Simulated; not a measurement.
# CaGe2Pd2 (I4/mmm): heat capacity C_V against temperature, fitted and tested on a withheld row

System: CaGe2Pd2 (I4/mmm), 1 Ca, 2 Ge and 2 Pd in the cell. Cell as run: a = 5.882, b = 5.882, c = 5.882 Å, angles 137.5, 137.5, 61.7°, 5 atoms. From the study “CaGe2Pd2 (I4/mmm): phonons and vibrational spectra”.

Method: DFT PBEsol, scalar-relativistic, plane waves, PAW; PAW set soft_1. Settings shared by all rows: cutoff 420 eV, 12×12×12 k-mesh, 4×4×4 q-mesh, Methfessel-Paxton occupations, smearing width 0.2 eV, PAW set soft 1. The program's warnings: phonon interpolation lacks quadrupole term. These are harmonic frequencies at zero temperature: anharmonic shifts, linewidths and thermal expansion are left out.

Harmonic thermodynamic functions per atom, from the density of states. Interpolated from a 4×4×4 q mesh.

Computed values, one withheld:

```csv
temperature (K),heat capacity C_V (J/mol-atom/K)
0,0.00
50,8.75
100,17.40
200,22.57
300,23.84
400,?
500,24.53
600,24.66
700,24.73
800,24.78
900,24.82
1000,24.84
```

Q: What heat capacity C_V should the row at temperature = 400 K hold? Fit a suitable law to the other rows.

**Law.** At high temperature the harmonic heat capacity approaches 3R as C_V = 3R (1 − Θ²/20T² + b/T⁴), a parabola in 1/T², with Θ the second-moment Debye temperature. Only rows above 0.85 × 3R are used. In symbols, C_V = c0 + c1 w + c2 w², w = 10⁴/T², with heat capacity C_V in J/mol-atom/K.

**Fit.** Least squares on 8 rows gives c0 = 24.9417, c1 = -10.2946 and c2 = 3.2368.

```csv
temperature (K),w,computed,fit,computed − fit
200,0.25,22.57,22.570,0.000
300,0.11111,23.84,23.838,0.002
500,0.04,24.53,24.535,-0.005
600,0.027778,24.66,24.658,0.002
700,0.020408,24.73,24.733,-0.003
800,0.015625,24.78,24.782,-0.002
900,0.012346,24.82,24.815,0.005
1000,0.01,24.84,24.839,0.001
```

The intercept, 24.94, stands against 3R = 24.94 J/(mol K). From the linear term, Θ = √(−20 × 10⁴ c1 / c0) = 287 K.

**Prediction.** At temperature = 400 K, w = 0.0625, so the law predicts 24.311 J/mol-atom/K. The computed value is 24.31 J/mol-atom/K, within one unit of its last digit of the prediction. The row lies between fitted rows, so this is an interpolation. The miss is of the size of the rounding of the printed values.

The run (DFPT phonons, PBEsol, CaGe2Pd2, 5 atoms, k-mesh 12×12×12, cutoff 420 eV, q-mesh 4×4×4) took 37 s on 1 × NVIDIA GB200 (shared by up to 2 runs) with 16 threads of Arm Neoverse V2, shared host.

[Logs are printed without paths, hosts, clocks, repeated set-up lines and the standing remarks that a program may print on its own settings, such as how far it seeks lower states.]

[Hosts, paths, dates, database ids (printed as entryN), source tags and the programs' standing remarks are cut or masked in the printed files.]
